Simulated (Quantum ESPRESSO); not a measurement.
## Li2O: pressure against volume, fitted and tested on a withheld row

System: Li2O, 2 Li and 1 O in the cell, space group Fm-3m. From the study “Li2O (Fm-3m): the LO frequency by hand”.

Method: DFT PBE, scalar-relativistic, plane waves, GBRV ultrasoft pseudopotentials (Quantum ESPRESSO 7.5). Settings shared by all rows: cutoff 55 Ry, 8×8×8 k-mesh, fixed occupations, SCF threshold 1.00e-12 Ry.

Each row is one run; the cell is scaled evenly and the fractional positions agree within 0.0002.

Results; the value marked ? is withheld (times on 4 MPI ranks of AMD EPYC 9B45 (Zen 5), shared host):

```tsv
volume (Å³/atom)	pressure (GPa)	time
7.7554	5.421	3.2 s
8.0029	2.448	2.5 s
8.2505	-0.115	2.5 s
8.498	?	2.5 s
8.7455	-4.241	2.7 s
```

Q: What pressure should the row at volume = 8.498 Å³/atom hold? Fit a suitable law to the other rows.

**Law.** The bulk modulus is B = −dP/d ln V, and it changes with volume, so the pressure is fitted as a parabola in u = ln(V/8.2505). In symbols, P = c0 + c1 u + c2 u², with pressure in GPa.

**Fit.** Least squares on 4 rows gives c0 = -0.12129, c1 = -79.8154 and c2 = 156.671.

```tsv
volume (Å³/atom)	u	computed	fit	computed − fit
7.7554	-0.061884	5.421	5.4180	0.0030
8.0029	-0.03047	2.448	2.4561	-0.0081
8.2505	0	-0.115	-0.1213	0.0063
8.7455	0.058265	-4.241	-4.2399	-0.0011
```

At V = 8.2505, where u = 0, the slope gives B = −dP/d ln V = 79.8 GPa. The fit crosses zero pressure at u = -0.00152, V = 8.238 Å³/atom.

**Prediction.** At volume = 8.498 Å³/atom, u = 0.029557, so the law predicts -2.3435 GPa. The computed value is -2.328 GPa, 0.0155 above the prediction (0.7 % of it). The row lies between fitted rows, so this is an interpolation.

[Host names and launcher messages were left out of these logs when they were recorded.]

[Logs are printed without paths, hosts, clocks, repeated set-up lines and the standing remarks that a program may print on its own settings, such as how far it seeks lower states.]

[Hosts, paths, dates, database ids (printed as entryN), source tags and the programs' standing remarks are cut or masked in the printed files.]
